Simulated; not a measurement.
**Cl_O in SrO (Fm-3m), charge 0**

One charge state (0) of a substitutional impurity in SrO (Fm-3m), run in a cell of 54 host atoms with 1 O taken out and 1 Cl put in.

Program: an electronic-structure code. Level of theory: plane-wave PAW DFT, r2SCAN; relaxation and single points of a defect supercell. Results are calculated unless marked as measured.

### Step 1. Set-up

The cell holds 54 atoms: 27 Sr, 26 O and 1 Cl. Its edges and angles: a = 10.947 Å, b = 10.947 Å, c = 10.947 Å, α = 60.0°, β = 60.0°, γ = 60.0°. It derives from SrO (space group Fm-3m). Nearest the centre at fractional (0.667, 0.667, 0.333): Cl52 at 0.00 Å, Sr27 at 2.58 Å, Sr33 at 2.58 Å, Sr31 at 2.58 Å, Sr43 at 2.58 Å, Sr45 at 2.58 Å, Sr49 at 2.58 Å, O46 at 3.65 Å.

Screening for the image-charge correction: ε∞ = 3.86, ε0 = 21.43, computed on the host (DFPT, PBEsol, on the r2SCAN cell), and a cell off the functional's own equilibrium shifts the ionic part.

The cell's shortest repeat is 10.9 Å.

The run is spin-polarised, with the moment locked to 1 μB.

### Step 2. Relaxing the atoms, r2SCAN

Random displacements of about 0.05 Å break the site symmetry at the start, so that the relaxation can reach a distorted minimum if there is one. Forces are taken at one point at (¼, ¼, ¼). The electron count is odd, so at least one spin is unpaired; this run locks the moment at 1 μB.

File q0_M1.relax/input.yaml:

```yaml
crystal:
  lattice:
    - [0.0, 7.74040792, 7.74040792]
    - [7.74040792, 0.0, 7.74040792]
    - [7.74040792, 7.74040792, 0.0]
  atoms:
    - { symbol: Sr, position: [0.16666667, 0.16666667, 0.16666667] }
    - { symbol: O, position: [0.0, 0.0, 0.0] }
    - { symbol: Sr, position: [0.16666667, 0.16666667, 0.5] }
    - { symbol: O, position: [0.0, 0.0, 0.33333333] }
    - { symbol: Sr, position: [0.16666667, 0.16666667, 0.83333333] }
    - { symbol: O, position: [0.0, 0.0, 0.66666667] }
    - { symbol: Sr, position: [0.16666667, 0.5, 0.16666667] }
    - { symbol: O, position: [0.0, 0.33333333, 0.0] }
    - { symbol: Sr, position: [0.16666667, 0.5, 0.5] }
    - { symbol: O, position: [0.0, 0.33333333, 0.33333333] }
    - { symbol: Sr, position: [0.16666667, 0.5, 0.83333333] }
    - { symbol: O, position: [0.0, 0.33333333, 0.66666667] }
    - { symbol: Sr, position: [0.16666667, 0.83333333, 0.16666667] }
    - { symbol: O, position: [0.0, 0.66666667, 0.0] }
    - { symbol: Sr, position: [0.16666667, 0.83333333, 0.5] }
    - { symbol: O, position: [0.0, 0.66666667, 0.33333333] }
    - { symbol: Sr, position: [0.16666667, 0.83333333, 0.83333333] }
    - { symbol: O, position: [0.0, 0.66666667, 0.66666667] }
    - { symbol: Sr, position: [0.5, 0.16666667, 0.16666667] }
    - { symbol: O, position: [0.33333333, 0.0, 0.0] }
    - { symbol: Sr, position: [0.5, 0.16666667, 0.5] }
    - { symbol: O, position: [0.33333333, 0.0, 0.33333333] }
    - { symbol: Sr, position: [0.5, 0.16666667, 0.83333333] }
    - { symbol: O, position: [0.33333333, 0.0, 0.66666667] }
    - { symbol: Sr, position: [0.5, 0.5, 0.16666667] }
    - { symbol: O, position: [0.33333333, 0.33333333, 0.0] }
    - { symbol: Sr, position: [0.5, 0.5, 0.5] }
    - { symbol: O, position: [0.33333333, 0.33333333, 0.33333333] }
    - { symbol: Sr, position: [0.5, 0.5, 0.83333333] }
    - { symbol: O, position: [0.33333333, 0.33333333, 0.66666667] }
    - { symbol: Sr, position: [0.5, 0.83333333, 0.16666667] }
    - { symbol: O, position: [0.33333333, 0.66666667, 0.0] }
    - { symbol: Sr, position: [0.5, 0.83333333, 0.5] }
    - { symbol: O, position: [0.33333333, 0.66666667, 0.33333333] }
    - { symbol: Sr, position: [0.5, 0.83333333, 0.83333333] }
    - { symbol: O, position: [0.33333333, 0.66666667, 0.66666667] }
    - { symbol: Sr, position: [0.83333333, 0.16666667, 0.16666667] }
    - { symbol: O, position: [0.66666667, 0.0, 0.0] }
    - { symbol: Sr, position: [0.83333333, 0.16666667, 0.5] }
    - { symbol: O, position: [0.66666667, 0.0, 0.33333333] }
    - { symbol: Sr, position: [0.83333333, 0.16666667, 0.83333333] }
    - { symbol: O, position: [0.66666667, 0.0, 0.66666667] }
    - { symbol: Sr, position: [0.83333333, 0.5, 0.16666667] }
    - { symbol: O, position: [0.66666667, 0.33333333, 0.0] }
    - { symbol: Sr, position: [0.83333333, 0.5, 0.5] }
    - { symbol: O, position: [0.66666667, 0.33333333, 0.33333333] }
    - { symbol: Sr, position: [0.83333333, 0.5, 0.83333333] }
    - { symbol: O, position: [0.66666667, 0.33333333, 0.66666667] }
    - { symbol: Sr, position: [0.83333333, 0.83333333, 0.16666667] }
    - { symbol: O, position: [0.66666667, 0.66666667, 0.0] }
    - { symbol: Sr, position: [0.83333333, 0.83333333, 0.5] }
    - { symbol: Cl, position: [0.66666667, 0.66666667, 0.33333333] }
    - { symbol: Sr, position: [0.83333333, 0.83333333, 0.83333333] }
    - { symbol: O, position: [0.66666667, 0.66666667, 0.66666667] }
  host:
    repeats: [3, 3, 3]
    atoms:
      - { symbol: Sr, position: [0.5, 0.5, 0.5] }
      - { symbol: O, position: [0.0, 0.0, 0.0] }
basis:
  ecutwfc: 500
  xc_grid: 2
hamiltonian:
  xc: r2scan
  pseudopotentials: { kind: paw, paw: { folder: soft_1 } }
kpoints:
  mp_grid: { grid: [1, 1, 1], shift: [0.25, 0.25, 0.25] }
magnetization:
  spin_polarized: true
  initial_magnetization: 1
  spin_locking: { lock_magnetization: hard }
scf:
  occupations: { method: fixed }
  max_iter: 60
output:
  forces: true
  charged_corrections:
    epsilon: 3.86
    static_epsilon: 21.43
    defect_position: [0.666667, 0.666667, 0.333333]
relax:
  f_tol: 0.02
  max_steps: 80
  random_displacement: { amplitude: 0.05, seed: 6344 }
checkpoint:
  write: "../q0_M1.relax.run"
  compress: false
  write_wavefunctions: true
  write_every: 100000
```

On the command line:

```bash
dft run input.yaml --threads 4 --pin off --max-ram 15073MiB --backend cpu --events-out ev --progress --plain --runs-dir out
```

Numbers of over 12 decimals in the logs are rounded to 6 here.

The program printed:

```text
[... repeated set-up lines and file paths are left out, and long positions are rounded to six places ...]
Warning: This run holds its total moment fixed (magnetization.spin_locking.lock_magnetization: hard) and mixes its density by anderson or broyden (scf.mixing.algorithm, typed or taken by auto). [...]
Engine: dft, aarch64-unknown-linux-gnu
Pseudopotentials: kind: paw
Pseudopotential: Sr, paw, valence charge 10, recommended cutoff 500 eV (meta_gga), soft_1/Sr.paw
Pseudopotential: O, paw, valence charge 6, recommended cutoff 500 eV (meta_gga), soft_1/O.paw
Pseudopotential: Cl, paw, valence charge 7, recommended cutoff 500 eV (meta_gga), soft_1/Cl.paw
Functional definition: r2SCAN
  parameter k0 = 0.174
  parameter k1 = 0.065
  parameter a1 = 4.9479
  exchange = r2scan_x(k0 = k0, k1 = k1, a1 = a1)
  correlation = r2scan_c
Crystal: 54 atoms, lattice volume = 927.516 Å³
Basis set: ecut = 500 eV, 23505 PW (Γ), exchange–correlation on 160×160×160 points (8 copies of the dense FFT grid, shifted against one another)
Bands: 271, of which v1, the nominal top of the filled ones, is band 217 counted from 1 (216 counted from 0)
Symmetry: 1 space group operations
k-points: 1
Non-local potential: Sr, projectors of the file, l = 0: 3, l = 1: 2, l = 2: 2
Non-local potential: O, projectors of the file, l = 0: 2, l = 1: 2, l = 2: 1
Non-local potential: Cl, projectors of the file, l = 0: 2, l = 1: 2, l = 2: 1
PAW form: soft (Blöchl's): semilocal exchange-correlation on the pseudo side does not see the compensation charge
PAW frozen core: Sr, regenerated for the run's functional (the file was generated under x = pbe(κ = 0.804, μ = 0.219515), c = pbe(β = 0.066725))
PAW frozen core: O, regenerated for the run's functional (the file was generated under x = pbe(κ = 0.804, μ = 0.219515), c = pbe(β = 0.066725))
PAW frozen core: Cl, regenerated for the run's functional (the file was generated under x = pbe(κ = 0.804, μ = 0.219515), c = pbe(β = 0.066725))
PAW one-centre angular grid: Sr, 302 points (default); XC on 160 Gauss nodes
PAW one-centre angular grid: O, 302 points (default); XC on 160 Gauss nodes
PAW one-centre angular grid: Cl, 302 points (default); XC on 160 Gauss nodes
Initial density: superposition of atomic densities (chi_scale 0.1, normalization cell, long waves kept (reshape's long-wave potential 0.04 eV rms))
Starting moments: Σ|m| = 1 μB on 54 of 54 sites
Initial wavefunctions: pseudopotential atomic-orbital guess
Functional: x = r2scan, c = r2scan; τ floored in thin density (d = 2e-4 eV/Å³)
SCF iter   1: F=—  HF=-111943.657600 eV  |F-HF|=—  |Δ(HF+E_count)|=         —  Δρ=3.73e-2 (↑3.73e-2 ↓3.67e-2)  dr2=4.18e1  dr2_τ=4.81e-1  dr2_m=9.34e-3  M=1.000 μB ∫|m|=1.020 μB  β_m=1.20  ethr=3.10e-3  ⟨swp⟩=8.0  Hψ=1922  notcnv=0  defer=108
preconditioner: auto → Resta (q_TF=auto, 2.403 Å⁻¹)  ε∞=3.2  [insulator: Δε(μ)=0.042 eV  Ē_g=16.110 eV  n_scr=228 (ndim 8)  ℏωp=23.7 eV  f_vac=0.000  ε∞_Penn≈3.2]
spin=Collinear: Resta preconditioning applied to the charge; magnetization (m = ρ↑ − ρ↓) channel mixes plain (no charge-response kernel on spin).
SCF iter   2: F=—  HF=-111941.025279 eV  |F-HF|=—  |Δ(HF+E_count)|=    2.63e0  Δρ=1.63e-2 (↑1.63e-2 ↓1.62e-2)  dr2=1.06e1  dr2_τ=1.61e-1  dr2_m=2.64e-3  M=1.000 μB ∫|m|=1.083 μB  β_m=1.20  ethr=3.10e-3  ⟨swp⟩=5.5  Hψ=784  notcnv=0  defer=104  κ⁻¹=1.0e0(r=1)
SCF iter   3: F=—  HF=-111941.243052 eV  |F-HF|=—  |Δ(HF+E_count)|=   2.18e-1  Δρ=9.91e-3 (↑9.91e-3 ↓9.89e-3)  dr2=4.64e0  dr2_τ=3.13e-2  dr2_m=6.58e-4  M=1.000 μB ∫|m|=1.099 μB  β_m=1.20  ethr=2.46e-3  ⟨swp⟩=4.0  Hψ=761  notcnv=0  defer=107  κ⁻¹=4.3e-2(r=2)
SCF iter   4: F=—  HF=-111942.286330 eV  |F-HF|=—  |Δ(HF+E_count)|=    1.04e0  Δρ=3.97e-3 (↑3.97e-3 ↓3.96e-3)  dr2=5.75e-1  dr2_τ=5.61e-3  dr2_m=4.99e-4  M=1.000 μB ∫|m|=1.112 μB  β_m=1.20  ethr=1.07e-3  ⟨swp⟩=6.0  Hψ=1223  notcnv=0  defer=103  κ⁻¹=8.4e-3(r=3)
SCF iter   5: F=—  HF=-111942.397789 eV  |F-HF|=—  |Δ(HF+E_count)|=   1.11e-1  Δρ=2.17e-3 (↑2.11e-3 ↓2.17e-3)  dr2=1.47e-1  dr2_τ=1.86e-3  dr2_m=1.33e-4  M=1.000 μB ∫|m|=1.112 μB  β_m=1.20  ethr=1.33e-4  ⟨swp⟩=5.0  Hψ=917  notcnv=0  defer=104  κ⁻¹=1.6e-3(r=4)
SCF iter   6: F=—  HF=-111942.425375 eV  |F-HF|=—  |Δ(HF+E_count)|=   2.76e-2  Δρ=5.96e-4 (↑5.96e-4 ↓5.78e-4)  dr2=1.03e-2  dr2_τ=1.90e-4  dr2_m=2.32e-4  M=1.000 μB ∫|m|=1.097 μB  β_m=1.20  ethr=3.40e-5  ⟨swp⟩=6.5  Hψ=995  notcnv=0  defer=105  κ⁻¹=1.3e-4(r=5)
SCF iter   7: F=—  HF=-111942.428684 eV  |F-HF|=—  |Δ(HF+E_count)|=   3.31e-3  Δρ=3.48e-4 (↑3.37e-4 ↓3.48e-4)  dr2=3.44e-3  dr2_τ=5.74e-5  dr2_m=2.78e-5  M=1.000 μB ∫|m|=1.107 μB  β_m=1.20  ethr=2.39e-6  ⟨swp⟩=3.0  Hψ=726  notcnv=0  defer=105  κ⁻¹=9.4e-5(r=6)
SCF iter   8: F=—  HF=-111942.431955 eV  |F-HF|=—  |Δ(HF+E_count)|=   3.27e-3  Δρ=1.32e-4 (↑1.32e-4 ↓1.32e-4)  dr2=4.60e-4  dr2_τ=9.64e-6  dr2_m=6.96e-6  M=1.000 μB ∫|m|=1.110 μB  β_m=1.20  ethr=7.95e-7  ⟨swp⟩=3.5  Hψ=1171  notcnv=0  defer=105  κ⁻¹=1.3e-5(r=7)
SCF iter   9: F=—  HF=-111942.432115 eV  |F-HF|=—  |Δ(HF+E_count)|=   1.61e-4  Δρ=8.14e-5 (↑8.14e-5 ↓8.07e-5)  dr2=1.95e-4  dr2_τ=3.44e-6  dr2_m=6.57e-7  M=1.000 μB ∫|m|=1.106 μB  β_m=1.20  ethr=1.06e-7  ⟨swp⟩=3.0  Hψ=748  notcnv=0  defer=105  κ⁻¹=2.7e-6(r=8)
SCF iter  10: F=—  HF=-111942.432191 eV  |F-HF|=—  |Δ(HF+E_count)|=   7.58e-5  Δρ=3.34e-5 (↑2.76e-5 ↓3.34e-5)  dr2=2.17e-5  dr2_τ=6.18e-7  dr2_m=1.02e-6  M=1.000 μB ∫|m|=1.105 μB  β_m=1.20  ethr=4.51e-8  ⟨swp⟩=3.0  Hψ=811  notcnv=0  defer=105  κ⁻¹=4.5e-6(r=8)
SCF iter  11: F=—  HF=-111942.432207 eV  |F-HF|=—  |Δ(HF+E_count)|=   1.64e-5  Δρ=1.75e-5 (↑1.75e-5 ↓1.64e-5)  dr2=7.93e-6  dr2_τ=1.46e-7  dr2_m=2.06e-7  M=1.000 μB ∫|m|=1.106 μB  β_m=1.20  ethr=2.31e-9  ⟨swp⟩=7.5  Hψ=2421  notcnv=0  κ⁻¹=1.5e-6(r=8)
SCF iter  12: F=-111942.432211 eV  HF=-111942.432210 eV  |F-HF|=1.16e-6  |Δ(HF+E_count)|=   2.17e-6  Δρ=1.30e-5 (↑1.30e-5 ↓1.20e-5)  dr2=3.29e-6  dr2_τ=8.25e-8  dr2_m=4.20e-8  M=1.000 μB ∫|m|=1.106 μB  ethr=1.83e-9  ⟨swp⟩=6.5  Hψ=1506  notcnv=0
SCF 1 converged in 12 iterations: F = -111942.432211 eV  dr2 = 3.29e-6
  greatest PAW one-centre occupation: 0.989 electrons in one spin orbital (limit 2), on the Sr atom at site 32 (counted from 0), in its partial waves of l = 0
relax step   1: F+E_penalty+E_count = -111942.43221081 eV  Δ(F+E_penalty+E_count) = +0.000e0 eV  max|allowed force component| = 3.880e0 eV/Å  Δτ_max = 0.0000 Å  (12 SCF iters, dr2 threshold 1.00e-5 eV, accepted)
[... the SCF cycles and remarks between the steps are left out from here to the last step ...]
[...]
SCF iter   2: F=—  HF=-111944.569660 eV  |F-HF|=—  |Δ(HF+E_count)|=   1.87e-3  Δρ=1.85e-4 (↑1.85e-4 ↓1.36e-4)  dr2=1.37e-3  dr2_τ=8.23e-6  dr2_m=1.24e-5  M=1.000 μB ∫|m|=1.150 μB  β_m=1.20  ethr=5.12e-7  ⟨swp⟩=2.0  Hψ=1017  notcnv=0  defer=105  κ⁻¹=1.0e0(r=1)
SCF iter   3: F=—  HF=-111944.569562 eV  |F-HF|=—  |Δ(HF+E_count)|=   9.84e-5  Δρ=1.30e-4 (↑1.30e-4 ↓1.12e-4)  dr2=8.47e-4  dr2_τ=2.89e-6  dr2_m=1.11e-6  M=1.000 μB ∫|m|=1.150 μB  β_m=1.20  ethr=3.15e-7  ⟨swp⟩=2.5  Hψ=720  notcnv=0  defer=103  κ⁻¹=3.1e-2(r=2)
SCF iter   4: F=—  HF=-111944.569470 eV  |F-HF|=—  |Δ(HF+E_count)|=   9.17e-5  Δρ=6.72e-5 (↑4.14e-5 ↓6.72e-5)  dr2=1.42e-4  dr2_τ=1.16e-6  dr2_m=3.19e-6  M=1.000 μB ∫|m|=1.150 μB  β_m=1.20  ethr=1.96e-7  ⟨swp⟩=2.0  Hψ=826  notcnv=0  defer=104  κ⁻¹=7.4e-3(r=3)
SCF iter   5: F=—  HF=-111944.569483 eV  |F-HF|=—  |Δ(HF+E_count)|=   1.28e-5  Δρ=2.16e-5 (↑1.80e-5 ↓2.16e-5)  dr2=1.46e-5  dr2_τ=1.83e-7  dr2_m=2.28e-7  M=1.000 μB ∫|m|=1.150 μB  β_m=1.20  ethr=3.27e-8  ⟨swp⟩=2.0  Hψ=819  notcnv=0  defer=93  κ⁻¹=1.5e-3(r=4)
SCF iter   6: F=—  HF=-111944.571240 eV  |F-HF|=—  |Δ(HF+E_count)|=   1.76e-3  Δρ=1.04e-5 (↑1.04e-5 ↓1.04e-5)  dr2=3.94e-6  dr2_τ=3.28e-8  dr2_m=7.48e-8  M=1.000 μB ∫|m|=1.150 μB  β_m=1.20  ethr=3.37e-9  ⟨swp⟩=2.0  Hψ=786  notcnv=0  defer=93  κ⁻¹=5.0e-4(r=5)
SCF iter   7: F=—  HF=-111944.571241 eV  |F-HF|=—  |Δ(HF+E_count)|=   3.92e-7  Δρ=6.12e-6 (↑6.12e-6 ↓4.82e-6)  dr2=9.98e-7  dr2_τ=8.54e-9  dr2_m=7.42e-8  M=1.000 μB ∫|m|=1.150 μB  β_m=1.20  ethr=9.10e-10  ⟨swp⟩=2.0  Hψ=607  notcnv=0  defer=93  κ⁻¹=1.8e-4(r=6)
SCF iter   8: F=—  HF=-111944.571241 eV  |F-HF|=—  |Δ(HF+E_count)|=   4.42e-7  Δρ=2.57e-6 (↑2.33e-6 ↓2.57e-6)  dr2=1.13e-7  dr2_τ=2.91e-9  dr2_m=3.84e-9  M=1.000 μB ∫|m|=1.150 μB  β_m=1.20  ethr=2.31e-10  ⟨swp⟩=2.5  Hψ=883  notcnv=0  defer=93  κ⁻¹=2.4e-5(r=7)
SCF iter   9: F=—  HF=-111944.571241 eV  |F-HF|=—  |Δ(HF+E_count)|=   1.78e-8  Δρ=1.83e-6 (↑1.83e-6 ↓1.70e-6)  dr2=5.17e-8  dr2_τ=1.26e-9  dr2_m=9.35e-10  M=1.000 μB ∫|m|=1.150 μB  β_m=1.20  ethr=2.31e-11  ⟨swp⟩=4.0  Hψ=1726  notcnv=0  κ⁻¹=3.6e-6(r=8)
SCF iter  10: F=-111944.571241 eV  HF=-111944.571241 eV  |F-HF|=6.84e-10  |Δ(HF+E_count)|=   2.27e-8  Δρ=5.04e-7 (↑4.63e-7 ↓5.04e-7)  dr2=4.66e-9  dr2_τ=1.35e-10  dr2_m=1.71e-10  M=1.000 μB ∫|m|=1.150 μB  ethr=1.19e-11  ⟨swp⟩=3.5  Hψ=1416  notcnv=0
SCF 21 converged in 10 iterations: F = -111944.571241 eV  dr2 = 4.66e-9
relax step  21: F+E_penalty+E_count = -111944.57124110 eV  Δ(F+E_penalty+E_count) = -3.650e-5 eV  max|allowed force component| = 1.154e-2 eV/Å  Δτ_max = 0.0047 Å  (10 SCF iters, accepted)
NSCF: frozen V_eff on 1 k-points
the band table was solved once a step of the walk had ended and its energy, with any forces and stress, was formed, with the checks that follow a solve (2891 applications of the Hamiltonian). They found nothing against the state; [...]
iter 1 solved again at ethr=1.10e-12 eV; its pass at ethr=3.10e-3 eV (dr2=4.78e-9 eV) is discarded
SCF iter   1: F=—  HF=-111944.571241 eV  |F-HF|=—  |Δ(HF+E_count)|=         —  Δρ=5.01e-7 (↑4.62e-7 ↓5.01e-7)  dr2=4.68e-9  dr2_τ=1.33e-10  dr2_m=1.66e-10  M=1.000 μB ∫|m|=1.150 μB  β_m=1.20  ethr=1.10e-12  ⟨swp⟩=2.0  Hψ=1931  notcnv=0
SCF iter   2: F=-111944.571241 eV  HF=-111944.571241 eV  |F-HF|=1.73e-9  |Δ(HF+E_count)|=  4.07e-10  Δρ=3.46e-7 (↑3.46e-7 ↓3.34e-7)  dr2=2.80e-9  dr2_τ=5.61e-11  dr2_m=1.70e-11  M=1.000 μB ∫|m|=1.150 μB  ethr=1.08e-12  ⟨swp⟩=2.0  Hψ=983  notcnv=0
SCF 22 converged in 2 iterations: F = -111944.571241 eV  dr2 = 2.80e-9
NSCF: frozen V_eff on 1 k-points
the band table was solved once a step of the walk had ended and its energy, with any forces and stress, was formed, with the checks that follow a solve (1946 applications of the Hamiltonian). They found nothing against the state; [...]
SCF converged after 2 iterations
Stability not checked: this state was not tested for a lower state beside it, because the mixer in use, unlike msr1, does not test its closes by its own steps (another_mixer; see scf.mixing.algorithm and scf.lower_state_search)
Magnetization: 1.0000 μB (217.0000 up, 216.0000 down)
Absolute magnetization: 1.1433 μB (∫|ρ↑−ρ↓|, with the PAW one-centre terms)
Spin contamination: 0.0004 ħ² per cell (⟨S²⟩ above its minimum at these occupations)
Per-site moments (μB) at R_I (Å): [(0.0096179, 1.061502), (-0.00124994, 0.992926), (0.00964999, 1.061593), [... 51 left out ...]
Free energy (F): -111944.571241 eV
Harris-Foulkes:  -111944.571241 eV  (|F-HF|=1.73e-9)
Internal energy: -111944.571241 eV  (E = F + TS)
E sigma→0 (E₀):  -111944.571241 eV
Fermi energy:    11.768511 (↑ 11.768511, ↓ 7.594469) eV
--- Per-component energies (eV) ---
  E_band       = -1864.689480
  E_kinetic    = 10952.300448
  E_local      = -23762.508032  (includes V_loc(G=0)·N_el)
  E_nonlocal   = 7652.683429
  E_hartree    = 6340.204641
  E_xc         = -6465.521872
  E_vxc        = -7477.950592  (∫ρ·V_xc dr)
  E_paw        = -78163.528346  (= ΣΔE_a)
  E_vpaw       = -2335.807014  (= ΣTr[D̂ρ^β])
  E_aug_tail   = 0.007269  (compensation charges beyond the density's cutoff)
  E_vtau       = 426.175725  (kinetic-family band-sum trace: ∫τ·v_τ [+ j·A + Jᵃ·Aᵃ] dr)
  E_ewald      = -28493.298925
  E_core_change = -4.909853  (= ΣΔE_core)
  E_smearing   = -0.000000  (= −TS)
  E_closure    = -0.000000  (closes the sum)
  Σ components = -111944.571241   (vs F -111944.571241, Δ=0.00e0)
--- Forces (eV/Å), atoms counted from 1 ---
  atom   1  Sr    -0.00710129     0.00780634    -0.00142377
  atom   2  O      0.00568083    -0.00737614     0.00056459
  [... 24 atoms left out ...]
  atom  27  Sr    -0.00742751     0.01039559    -0.00259487
  [... 3 atoms left out ...]
  atom  31  Sr     0.00590320    -0.00039836    -0.00647275
  [... 1 atom left out ...]
  atom  33  Sr    -0.00299071    -0.00483385     0.00756664
  [... 2 atoms left out ...]
  atom  36  O      0.00167114    -0.00399061    -0.00225066
  [... 6 atoms left out ...]
  atom  43  Sr     0.00274922    -0.01103608     0.00911355
  [... 1 atom left out ...]
  atom  45  Sr     0.01154169    -0.00017975    -0.01110584
  [... 2 atoms left out ...]
  atom  48  O     -0.00194011     0.00116369    -0.00182563
  atom  49  Sr    -0.00814750     0.00443157     0.00262887
  [... 2 atoms left out ...]
  atom  52  Cl     0.00064292    -0.00067739     0.00050617
  [... 1 atom left out ...]
  atom  54  O      0.00540540    -0.00564232     0.00121148
  max |Σ_I F_I| component: 1.72e-3 eV/Å
--- Band table (eV) ---
  k-point 0 ↑: bands = ["-25.7560", "-25.7230", "-25.7174", "-25.7139", [... 263 left out ...] "15.6434", "15.6470", "15.7404", "16.0088"]
  k-point 0 ↓: bands = ["-25.7436", "-25.7104", "-25.7048", "-25.7013", [... 263 left out ...] "15.6758", "15.6830", "15.7672", "16.0385"]
--- Relaxed structure (21 steps of the walk, 18 accepted, 0 SCFs on fresh bases) ---
  F+E_penalty+E_count = -111944.57124110 eV   max|allowed force component| = 1.154e-2 eV/Å
  atoms:
    - { symbol: Sr, position: [0.165876, 0.167549, 0.167511] }
    - { symbol: O, position: [0.003108, 0.001808, -0.002532] }
    [... 24 atoms left out ...]
    - { symbol: Sr, position: [0.485831, 0.487706, 0.513513] }
    [... 3 atoms left out ...]
    - { symbol: Sr, position: [0.487109, 0.847566, 0.152390] }
    [... 1 atom left out ...]
    - { symbol: Sr, position: [0.486121, 0.846694, 0.513962] }
    [... 2 atoms left out ...]
    - { symbol: O, position: [0.334168, 0.667031, 0.665745] }
    [... 6 atoms left out ...]
    - { symbol: Sr, position: [0.847142, 0.486206, 0.153669] }
    [... 1 atom left out ...]
    - { symbol: Sr, position: [0.847554, 0.486688, 0.512546] }
    [... 2 atoms left out ...]
    - { symbol: O, position: [0.666613, 0.334265, 0.666068] }
    - { symbol: Sr, position: [0.846111, 0.847835, 0.152817] }
    [... 2 atoms left out ...]
    - { symbol: Cl, position: [0.666638, 0.667089, 0.333167] }
    [... 1 atom left out ...]
    - { symbol: O, position: [0.667503, 0.666873, 0.665411] }
```

Wall time 17 min (4 threads of Arm Neoverse V1, shared host); peak memory 3.9 GiB; 68 min of CPU time.

(Part 1 of 2 ends here.)

[Logs are printed without paths, hosts, clocks, repeated set-up lines and the standing remarks that a program may print on its own settings, such as how far it seeks lower states.]

[Hosts, paths, dates, database ids (printed as entryN), source tags and the programs' standing remarks are cut or masked in the printed files.]

[A defect's name tells the site on which it was built; relaxed atoms can leave that site.]

[For some hosts the program warned that the k-mesh of the response run may be too coarse for force constants and the static dielectric constant; such warnings are not shown here.]
